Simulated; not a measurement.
# ZnS (F-43m): Si_Zn, q = 0

Wanted: the geometry of Si_Zn at charge 0 in ZnS (F-43m), and the states that it brings. We take a cell of 54 host atoms with 1 Zn taken out and 1 Si put in.

Main program and level: unnamed code; plane-wave PAW DFT, r2SCAN; relaxation and single points of a defect supercell.

**1. The starting structure**

The cell holds 54 atoms: 26 Zn, 27 S and 1 Si. Its edges and angles: a = 11.435 Å, b = 11.435 Å, c = 11.435 Å, α = 60.0°, β = 60.0°, γ = 60.0°. It derives from ZnS (space group F-43m). Nearest the centre at fractional (0.667, 0.333, 0.667): Si47 at 0.00 Å, S22 at 2.33 Å, S40 at 2.33 Å, S24 at 2.33 Å, S28 at 2.33 Å, Zn11 at 3.81 Å, Zn51 at 3.81 Å, Zn43 at 3.81 Å.

As a file:

```xyz
54
Lattice="0.0000 8.0855 8.0855 8.0855 0.0000 8.0855 8.0855 8.0855 0.0000" Properties=species:S:1:pos:R:3 pbc="T T T"
Zn    0.0000    0.0000    0.0000
S     4.0427    4.0427    4.0427
Zn    2.6952    2.6952    0.0000
S     6.7379    6.7379    4.0427
Zn    5.3903    5.3903    0.0000
S     9.4331    9.4331    4.0427
Zn    2.6952    0.0000    2.6952
S     6.7379    4.0427    6.7379
Zn    5.3903    2.6952    2.6952
S     9.4331    6.7379    6.7379
Zn    8.0855    5.3903    2.6952
S    12.1282    9.4331    6.7379
Zn    5.3903    0.0000    5.3903
S     9.4331    4.0427    9.4331
Zn    8.0855    2.6952    5.3903
S    12.1282    6.7379    9.4331
Zn   10.7806    5.3903    5.3903
S    14.8234    9.4331    9.4331
Zn    0.0000    2.6952    2.6952
S     4.0427    6.7379    6.7379
Zn    2.6952    5.3903    2.6952
S     6.7379    9.4331    6.7379
Zn    5.3903    8.0855    2.6952
S     9.4331   12.1282    6.7379
Zn    2.6952    2.6952    5.3903
S     6.7379    6.7379    9.4331
Zn    5.3903    5.3903    5.3903
S     9.4331    9.4331    9.4331
Zn    8.0855    8.0855    5.3903
S    12.1282   12.1282    9.4331
Zn    5.3903    2.6952    8.0855
S     9.4331    6.7379   12.1282
Zn    8.0855    5.3903    8.0855
S    12.1282    9.4331   12.1282
Zn   10.7806    8.0855    8.0855
S    14.8234   12.1282   12.1282
Zn    0.0000    5.3903    5.3903
S     4.0427    9.4331    9.4331
Zn    2.6952    8.0855    5.3903
S     6.7379   12.1282    9.4331
Zn    5.3903   10.7806    5.3903
S     9.4331   14.8234    9.4331
Zn    2.6952    5.3903    8.0855
S     6.7379    9.4331   12.1282
Zn    5.3903    8.0855    8.0855
S     9.4331   12.1282   12.1282
Si    8.0855   10.7806    8.0855
S    12.1282   14.8234   12.1282
Zn    5.3903    5.3903   10.7806
S     9.4331    9.4331   14.8234
Zn    8.0855    8.0855   10.7806
S    12.1282   12.1282   14.8234
Zn   10.7806   10.7806   10.7806
S    14.8234   14.8234   14.8234
```

The host's dielectric constants go in as inputs: 6.09 for the electrons alone, 9.21 with the ions, computed on the host (DFPT, PBEsol, on the r2SCAN cell), and a cell off the functional's own equilibrium shifts the ionic part.

The cell's shortest repeat is 11.4 Å.

**2. Relaxing the atoms, r2SCAN**

Random displacements of about 0.05 Å break the site symmetry at the start, so that the relaxation can reach a distorted minimum if there is one. Forces are taken at one point at (¼, ¼, ¼).

The input, q0.relax/input.yaml:

```yaml
crystal:
  lattice:
    - [0.0, 2.69516123, 2.69516123]
    - [2.69516123, 0.0, 2.69516123]
    - [2.69516123, 2.69516123, 0.0]
  atoms:
    - { symbol: Zn, position: [0.0, 0.0, 0.0] }
    - { symbol: S, position: [0.75, 0.75, 0.75] }
  supercell: [3, 3, 3]
  defects: [{ substitution: { at: 46, symbol: Si } }]
basis:
  ecutwfc: 500
  xc_grid: 2
hamiltonian:
  xc: r2scan
  pseudopotentials: { kind: paw, paw: { folder: soft_1 } }
kpoints:
  mp_grid: { grid: [1, 1, 1], shift: [0.25, 0.25, 0.25] }
scf:
  occupations: { method: fixed }
  max_iter: 80
output:
  forces: true
  charged_corrections: { epsilon: 6.09, static_epsilon: 9.21 }
relax:
  f_tol: 0.02
  max_steps: 80
  random_displacement: { amplitude: 0.05, seed: 5899 }
checkpoint:
  write: "../q0.relax.run"
  compress: false
  write_wavefunctions: true
  write_every: 100000
```

On the command line:

```sh
$ dft run input.yaml --threads 4 --pin off --max-ram 15073MiB --backend cpu --events-out ev --progress --plain --runs-dir out
```

Numbers of over 12 decimals in the logs are rounded to 6 here.

Log:

```text
[... repeated set-up lines and file paths are left out, and long positions are rounded to six places ...]
Engine: dft, x86_64-unknown-linux-gnu
Pseudopotentials: kind: paw
Pseudopotential: Zn, paw, valence charge 12, recommended cutoff 500 eV (meta_gga), soft_1/Zn.paw
Pseudopotential: S, paw, valence charge 6, recommended cutoff 500 eV (meta_gga), soft_1/S.paw
Pseudopotential: Si, paw, valence charge 4, recommended cutoff 500 eV (meta_gga), soft_1/Si.paw
Functional definition: r2SCAN
  parameter k0 = 0.174
  parameter k1 = 0.065
  parameter a1 = 4.9479
  exchange = r2scan_x(k0 = k0, k1 = k1, a1 = a1)
  correlation = r2scan_c
Crystal: 54 atoms, lattice volume = 1057.178 Å³
Basis set: ecut = 500 eV, 26813 PW (Γ), exchange–correlation on 180×180×180 points (8 copies of the dense FFT grid, shifted against one another)
Bands: 293, of which v1, the nominal top of the filled ones, is band 239 counted from 1 (238 counted from 0)
Symmetry: 1 space group operations
k-points: 1
Non-local potential: Zn, projectors of the file, l = 0: 2, l = 1: 2, l = 2: 3, l = 3: 1
Non-local potential: S, projectors of the file, l = 0: 2, l = 1: 2, l = 2: 1
Non-local potential: Si, projectors of the file, l = 0: 2, l = 1: 2, l = 2: 1
PAW form: soft (Blöchl's): semilocal exchange-correlation on the pseudo side does not see the compensation charge
PAW frozen core: Zn, regenerated for the run's functional (the file was generated under x = pbe(κ = 0.804, μ = 0.219515), c = pbe(β = 0.066725))
PAW frozen core: S, regenerated for the run's functional (the file was generated under x = pbe(κ = 0.804, μ = 0.219515), c = pbe(β = 0.066725))
PAW frozen core: Si, regenerated for the run's functional (the file was generated under x = pbe(κ = 0.804, μ = 0.219515), c = pbe(β = 0.066725))
PAW one-centre angular grid: Zn, 590 points (default); XC on 160 Gauss nodes
PAW one-centre angular grid: S, 302 points (default); XC on 160 Gauss nodes
PAW one-centre angular grid: Si, 302 points (default); XC on 160 Gauss nodes
Initial density: superposition of atomic densities (chi_scale 0.1, normalization cell, long waves kept (reshape's long-wave potential 0.12 eV rms))
Initial wavefunctions: pseudopotential atomic-orbital guess
Functional: x = r2scan, c = r2scan; τ floored in thin density (d = 2e-4 eV/Å³)
SCF iter   1: F=—  HF=-111611.565503 eV  |F-HF|=—  |Δ(HF+E_count)|=         —  Δρ=5.37e-2  dr2=1.81e1  dr2_τ=4.14e-1  ethr=3.10e-3  ⟨swp⟩=5.0  Hψ=1071  notcnv=0  defer=49
preconditioner: auto → Resta (q_TF=auto, 2.390 Å⁻¹)  ε∞=5.4  [insulator: Δε(μ)=0.590 eV  Ē_g=11.863 eV  n_scr=258 (ndim 8)  ℏωp=25.0 eV  f_vac=0.000  ε∞_Penn≈5.4]
SCF iter   2: F=—  HF=-111609.546668 eV  |F-HF|=—  |Δ(HF+E_count)|=    2.02e0  Δρ=1.86e-2  dr2=3.12e0  dr2_τ=4.50e-2  ethr=3.10e-3  ⟨swp⟩=3.0  Hψ=537  notcnv=0  defer=50
SCF iter   3: F=—  HF=-111609.662866 eV  |F-HF|=—  |Δ(HF+E_count)|=   1.16e-1  Δρ=1.31e-2  dr2=1.24e0  dr2_τ=1.25e-2  ethr=6.53e-4  ⟨swp⟩=2.0  Hψ=459  notcnv=0  defer=51
SCF iter   4: F=—  HF=-111609.619995 eV  |F-HF|=—  |Δ(HF+E_count)|=   4.29e-2  Δρ=3.85e-3  dr2=1.02e-1  dr2_τ=1.44e-3  ethr=2.60e-4  ⟨swp⟩=3.0  Hψ=534  notcnv=0  defer=51
SCF iter   5: F=—  HF=-111609.640127 eV  |F-HF|=—  |Δ(HF+E_count)|=   2.01e-2  Δρ=7.58e-4  dr2=8.78e-3  dr2_τ=4.92e-4  ethr=2.14e-5  ⟨swp⟩=3.0  Hψ=459  notcnv=0  defer=52
SCF iter   6: F=—  HF=-111609.641792 eV  |F-HF|=—  |Δ(HF+E_count)|=   1.67e-3  Δρ=4.62e-4  dr2=1.44e-3  dr2_τ=1.86e-5  ethr=1.84e-6  ⟨swp⟩=2.0  Hψ=507  notcnv=0  defer=52
SCF iter   7: F=—  HF=-111609.642051 eV  |F-HF|=—  |Δ(HF+E_count)|=   2.59e-4  Δρ=3.02e-4  dr2=6.02e-4  dr2_τ=5.88e-6  ethr=3.02e-7  ⟨swp⟩=2.0  Hψ=456  notcnv=0  defer=52
SCF iter   8: F=—  HF=-111609.641912 eV  |F-HF|=—  |Δ(HF+E_count)|=   1.39e-4  Δρ=7.62e-5  dr2=3.34e-5  dr2_τ=1.72e-6  ethr=1.26e-7  ⟨swp⟩=2.0  Hψ=456  notcnv=0  defer=52
SCF iter   9: F=-111609.641937 eV  HF=-111609.641936 eV  |F-HF|=1.21e-6  |Δ(HF+E_count)|=   2.38e-5  Δρ=3.18e-5  dr2=4.95e-6  dr2_τ=1.01e-7  ethr=2.09e-9  ⟨swp⟩=5.0  Hψ=1188  notcnv=0
SCF 1 converged in 9 iterations: F = -111609.641937 eV  dr2 = 4.95e-6
  greatest PAW one-centre occupation: 0.983 electrons in one spin orbital (limit 2), on the Zn atom at site 48 (counted from 0), in its partial waves of l = 2
relax step   1: F+E_penalty+E_count = -111609.64193726 eV  Δ(F+E_penalty+E_count) = +0.000e0 eV  max|allowed force component| = 8.792e-1 eV/Å  Δτ_max = 0.0000 Å  (9 SCF iters, dr2 threshold 1.00e-5 eV, accepted)
[... the SCF cycles and remarks between the steps are left out from here to the last step ...]
relax step   2: F+E_penalty+E_count = -111610.28333381 eV  Δ(F+E_penalty+E_count) = -6.414e-1 eV  max|allowed force component| = 6.004e-1 eV/Å  Δτ_max = 0.0909 Å  (6 SCF iters, dr2 threshold 4.83e-5 eV, accepted)
relax step   3: F+E_penalty+E_count = -111610.57577240 eV  Δ(F+E_penalty+E_count) = -2.924e-1 eV  max|allowed force component| = 2.717e-1 eV/Å  Δτ_max = 0.1736 Å  (6 SCF iters, dr2 threshold 2.25e-5 eV, accepted)
relax step   4: F+E_penalty+E_count = -111610.63270946 eV  Δ(F+E_penalty+E_count) = -5.694e-2 eV  max|allowed force component| = 1.626e-1 eV/Å  Δτ_max = 0.0979 Å  (6 SCF iters, dr2 threshold 1.51e-5 eV, accepted)
relax step   5: F+E_penalty+E_count = -111610.67771417 eV  Δ(F+E_penalty+E_count) = -4.500e-2 eV  max|allowed force component| = 1.085e-1 eV/Å  Δτ_max = 0.1957 Å  (7 SCF iters, dr2 threshold 5.42e-6 eV, accepted)
relax step   6: F+E_penalty+E_count = -111610.68207151 eV  Δ(F+E_penalty+E_count) = -4.357e-3 eV  max|allowed force component| = 3.429e-2 eV/Å  Δτ_max = 0.0193 Å  (6 SCF iters, dr2 threshold 4.22e-6 eV, accepted)
relax step   7: F+E_penalty+E_count = -111610.68322788 eV  Δ(F+E_penalty+E_count) = -1.156e-3 eV  max|allowed force component| = 2.301e-2 eV/Å  Δτ_max = 0.0089 Å  (6 SCF iters, accepted)
relax step   8: F+E_penalty+E_count = -111610.68343007 eV  Δ(F+E_penalty+E_count) = -2.022e-4 eV  max|allowed force component| = 2.138e-2 eV/Å  Δτ_max = 0.0130 Å  (7 SCF iters, accepted)
SCF iter   1: F=—  HF=-111610.681726 eV  |F-HF|=—  |Δ(HF+E_count)|=         —  Δρ=2.39e-4  dr2=3.74e-4  dr2_τ=1.43e-3  ethr=7.88e-7  ⟨swp⟩=5.0  Hψ=736  notcnv=0  defer=52
SCF iter   2: F=—  HF=-111610.683006 eV  |F-HF|=—  |Δ(HF+E_count)|=   1.28e-3  Δρ=1.31e-4  dr2=8.06e-5  dr2_τ=2.19e-6  ethr=7.82e-8  ⟨swp⟩=3.0  Hψ=559  notcnv=0  defer=52
SCF iter   3: F=—  HF=-111610.683657 eV  |F-HF|=—  |Δ(HF+E_count)|=   6.51e-4  Δρ=4.14e-5  dr2=1.05e-5  dr2_τ=4.36e-7  ethr=1.69e-8  ⟨swp⟩=2.0  Hψ=321  notcnv=0  defer=49
SCF iter   4: F=—  HF=-111610.683662 eV  |F-HF|=—  |Δ(HF+E_count)|=   4.63e-6  Δρ=1.74e-5  dr2=2.12e-6  dr2_τ=3.59e-8  ethr=2.20e-9  ⟨swp⟩=2.0  Hψ=483  notcnv=0  defer=49
SCF iter   5: F=—  HF=-111610.683661 eV  |F-HF|=—  |Δ(HF+E_count)|=   6.12e-7  Δρ=5.55e-6  dr2=4.36e-7  dr2_τ=9.45e-9  ethr=4.44e-10  ⟨swp⟩=2.0  Hψ=456  notcnv=0  defer=49
SCF iter   6: F=-111610.683661 eV  HF=-111610.683661 eV  |F-HF|=1.60e-10  |Δ(HF+E_count)|=   1.22e-8  Δρ=1.60e-6  dr2=4.70e-8  dr2_τ=7.83e-10  ethr=2.09e-11  ⟨swp⟩=5.0  Hψ=1225  notcnv=0
SCF 9 converged in 6 iterations: F = -111610.683661 eV  dr2 = 4.70e-8
relax step   9: F+E_penalty+E_count = -111610.68366146 eV  Δ(F+E_penalty+E_count) = -2.314e-4 eV  max|allowed force component| = 3.709e-3 eV/Å  Δτ_max = 0.0075 Å  (6 SCF iters, accepted)
NSCF: frozen V_eff on 1 k-points
the band table was solved once a step of the walk had ended and its energy, with any forces and stress, was formed, with the checks that follow a solve (1327 applications of the Hamiltonian). They found nothing against the state; [...]
iter 1 solved again at ethr=9.83e-12 eV; its pass at ethr=3.10e-3 eV (dr2=4.70e-8 eV) is discarded
SCF iter   1: F=—  HF=-111610.683661 eV  |F-HF|=—  |Δ(HF+E_count)|=         —  Δρ=1.60e-6  dr2=4.70e-8  dr2_τ=7.82e-10  ethr=9.83e-12  ⟨swp⟩=1.0  Hψ=813  notcnv=0
SCF iter   2: F=-111610.683661 eV  HF=-111610.683661 eV  |F-HF|=4.51e-10  |Δ(HF+E_count)|=   4.55e-9  Δρ=1.07e-6  dr2=2.33e-8  dr2_τ=1.67e-10  ethr=9.83e-12  ⟨swp⟩=3.0  Hψ=748  notcnv=0
SCF 10 converged in 2 iterations: F = -111610.683661 eV  dr2 = 2.33e-8
NSCF: frozen V_eff on 1 k-points
the band table was solved once a step of the walk had ended and its energy, with any forces and stress, was formed, with the checks that follow a solve (907 applications of the Hamiltonian). They found nothing against the state; [...]
SCF converged after 2 iterations
Free energy (F): -111610.683661 eV
Harris-Foulkes:  -111610.683661 eV  (|F-HF|=4.51e-10)
Internal energy: -111610.683661 eV  (E = F + TS)
E sigma→0 (E₀):  -111610.683661 eV
Fermi energy:    6.990799 eV
--- Per-component energies (eV) ---
  E_band       = -31.792524
  E_kinetic    = 6702.256936
  E_local      = -59795.311482  (includes V_loc(G=0)·N_el)
  E_nonlocal   = 22439.992027
  E_hartree    = 22926.298605
  E_xc         = -4140.862434
  E_vxc        = -3794.390899  (∫ρ·V_xc dr)
  E_paw        = -67003.538902  (= ΣΔE_a)
  E_vpaw       = -11620.583499  (= ΣTr[D̂ρ^β])
  E_aug_tail   = 0.001861  (compensation charges beyond the density's cutoff)
  E_vtau       = 183.645431  (kinetic-family band-sum trace: ∫τ·v_τ [+ j·A + Jᵃ·Aᵃ] dr)
  E_ewald      = -32731.732099
  E_core_change = -7.788173  (= ΣΔE_core)
  E_smearing   = -0.000000  (= −TS)
  E_closure    = -0.000000  (closes the sum)
  Σ components = -111610.683661   (vs F -111610.683661, Δ=0.00e0)
--- Forces (eV/Å), atoms counted from 1 ---
  atom   1  Zn    -0.00016697    -0.00058022     0.00034339
  atom   2  S     -0.00023997     0.00022355     0.00017051
  [... 8 atoms left out ...]
  atom  11  Zn     0.00155465    -0.00143392    -0.00042273
  [... 10 atoms left out ...]
  atom  22  S     -0.00371678    -0.00256824    -0.00224754
  [... 1 atom left out ...]
  atom  24  S      0.00169593     0.00245903     0.00247496
  atom  25  Zn    -0.00021104    -0.00044154     0.00095650
  [... 2 atoms left out ...]
  atom  28  S      0.00160950     0.00199134     0.00062585
  [... 6 atoms left out ...]
  atom  35  Zn    -0.00019970     0.00153331    -0.00014045
  [... 4 atoms left out ...]
  atom  40  S      0.00166385     0.00238603     0.00063620
  [... 2 atoms left out ...]
  atom  43  Zn    -0.00041378    -0.00056819     0.00136389
  [... 3 atoms left out ...]
  atom  47  Si     0.00243992     0.00109873     0.00088074
  [... 5 atoms left out ...]
  atom  53  Zn    -0.00138586     0.00165425    -0.00069388
  [... 1 atom left out ...]
  max |Σ_I F_I| component: 2.49e-4 eV/Å
--- Band table (eV) ---
  k-point 0: bands = ["-8.1019", "-7.7060", "-7.5203", "-7.4857", [... 285 left out ...] "12.7396", "12.7397", "12.7826", "12.9287"]
--- Relaxed structure (9 steps of the walk, 9 accepted, 0 SCFs on fresh bases) ---
  F+E_penalty+E_count = -111610.68366146 eV   max|allowed force component| = 3.709e-3 eV/Å
  atoms:
    - { symbol: Zn, position: [-0.002215, -0.002776, -0.000679] }
    - { symbol: S, position: [0.251544, 0.249072, 0.253049] }
    [... 8 atoms left out ...]
    - { symbol: Zn, position: [0.005081, 0.328992, 0.663388] }
    [... 10 atoms left out ...]
    - { symbol: S, position: [0.595864, 0.263016, 0.597398] }
    [... 1 atom left out ...]
    - { symbol: S, position: [0.569668, 0.236863, 0.941263] }
    - { symbol: Zn, position: [0.323995, 0.331301, 0.006332] }
    [... 2 atoms left out ...]
    - { symbol: S, position: [0.569750, 0.606902, 0.571236] }
    [... 6 atoms left out ...]
    - { symbol: Zn, position: [0.324056, 0.672015, 0.665594] }
    [... 4 atoms left out ...]
    - { symbol: S, position: [0.939773, 0.236912, 0.571190] }
    [... 2 atoms left out ...]
    - { symbol: Zn, position: [0.661833, 0.328994, 0.006546] }
    [... 3 atoms left out ...]
    - { symbol: Si, position: [0.683080, 0.350197, 0.684568] }
    [... 5 atoms left out ...]
    - { symbol: Zn, position: [0.661851, 0.672224, 0.663398] }
    [... 1 atom left out ...]
```

Wall time 4.3 min (4 threads of Intel Xeon Platinum 8259CL at 2.50GHz (Skylake/Cascade Lake), shared host); peak memory 2.9 GiB.

The steps of the relaxation:

| step | energy less that of the first step (eV) | largest force component (eV/Å) |
| --- | --- | --- |
| 1 | 0.0000 | 0.8792 |
| 2 | -0.6414 | 0.6004 |
| 3 | -0.9338 | 0.2717 |
| 4 | -0.9908 | 0.1626 |
| 5 | -1.0358 | 0.1085 |
| 6 | -1.0401 | 0.0343 |
| 7 | -1.0413 | 0.0230 |
| 8 | -1.0415 | 0.0214 |
| 9 | -1.0417 | 0.0037 |

The atoms that moved most (Å, from the sites as typed, ahead of the random displacement, the mean shift of all atoms taken out):

| atom | dx | dy | dz | length |
| --- | --- | --- | --- | --- |
| Si47 | 0.276 | 0.276 | 0.276 | 0.478 |
| S22 | 0.213 | 0.214 | 0.213 | 0.370 |
| S24 | 0.087 | 0.087 | -0.210 | 0.243 |
| S40 | -0.210 | 0.087 | 0.088 | 0.243 |
| S28 | 0.087 | -0.209 | 0.087 | 0.243 |
| Zn29 | 0.034 | 0.078 | 0.078 | 0.116 |
| Zn41 | 0.078 | 0.034 | 0.078 | 0.115 |
| Zn45 | 0.078 | 0.078 | 0.033 | 0.115 |

The largest force component ends at 0.0037 eV/Å, within the tolerance of 0.02 eV/Å. The energy fell by 1.04 eV, counted from the randomly displaced start.

Neighbours of Si47 at the end:

| atom | distance (Å) |
| --- | --- |
| S22 | 2.442 |
| S40 | 2.459 |
| S28 | 2.459 |
| S24 | 2.459 |
| Zn43 | 3.456 |
| Zn11 | 3.457 |
| Zn53 | 3.457 |
| Zn5 | 3.927 |
| Zn9 | 3.927 |
| Zn51 | 3.928 |
| Zn37 | 3.928 |
| Zn35 | 3.928 |
| Zn25 | 3.928 |

(Continued in part 2 of 2.)

[Logs are printed without paths, hosts, clocks, repeated set-up lines and the standing remarks that a program may print on its own settings, such as how far it seeks lower states.]

[Hosts, paths, dates, database ids (printed as entryN), source tags and the programs' standing remarks are cut or masked in the printed files.]

[A defect's name tells the site on which it was built; relaxed atoms can leave that site.]

[For some hosts the program warned that the k-mesh of the response run may be too coarse for force constants and the static dielectric constant; such warnings are not shown here.]
